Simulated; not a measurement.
### Structural relaxation of InAgP2S6(010) slab (80 atoms)

The cell holds 80 atoms: 8 In, 8 Ag, 16 P and 48 S. Its edges and angles: a = 12.364 Å, b = 12.957 Å, c = 23.175 Å, α = 90.0°, β = 90.0°, γ = 90.0°. It derives from InAgP2S6 (P-31c, COD entry). P-31c (COD entry) InAgP2S6 (cell 6.182, 6.182, 12.96, 90, 90, 120), (010) slab of 2 repeat layers, 2 x 1 surface cells, 14 A of vacuum; atoms within 3.21 A of the bottom held; every coordinate displaced by a Gaussian of 0.05 A; then relaxed. Vacuum lies along c.

| Item | Value |
| --- | --- |
| method | Kohn-Sham DFT, PBE, PAW (set soft_2), plane waves |
| program | unnamed code |
| settings of one run | cutoff 420 eV, 1×1×1 k-mesh, Gaussian occupations, smearing width 0.05 eV, threads 4, repeats 1×1×1 |
| cost | 3 runs, 6.7 min in all on 4 threads of Arm Neoverse V2, shared host (the runs of this entry) |
| notes | One k-point samples the zone, so gaps and level spacings can miss the band edges. The program’s warnings: xc potential rough in thin density. 6 levels are partly filled, by over 2 % (at Γ alone): at this level the cell shows no clear gap. Levels of broken or missing bonds inside a gap of the host would look the same. Sampling is at Γ alone, for a cell whose shortest periodic width is 12 Å, which is coarse for a cell with partly filled levels. |
| energy change in the relaxation | -45.32 meV/atom |
| r.m.s. displacement | 0.195 Å |
| largest displacement | 0.469 Å |
| free energy per atom | -2011.3370 eV/atom |
| r.m.s. force component | 0.3989 eV/Å |
| wall time of the 3 DFT runs | 6.7 min |

Relaxation lowers the energy by 45.3 meV/atom and moves atoms by 0.20 Å r.m.s.; the r.m.s. force component goes from 0.81 to 0.40 eV/Å, held atoms included. By the final cutoffs no bond was broken or made. First to last step the energy falls by 3.625 eV; the largest move, 0.47 Å, is that of S71.

[Hosts, paths, dates, database ids (printed as entryN), source tags and the programs' standing remarks are cut or masked in the printed files.]
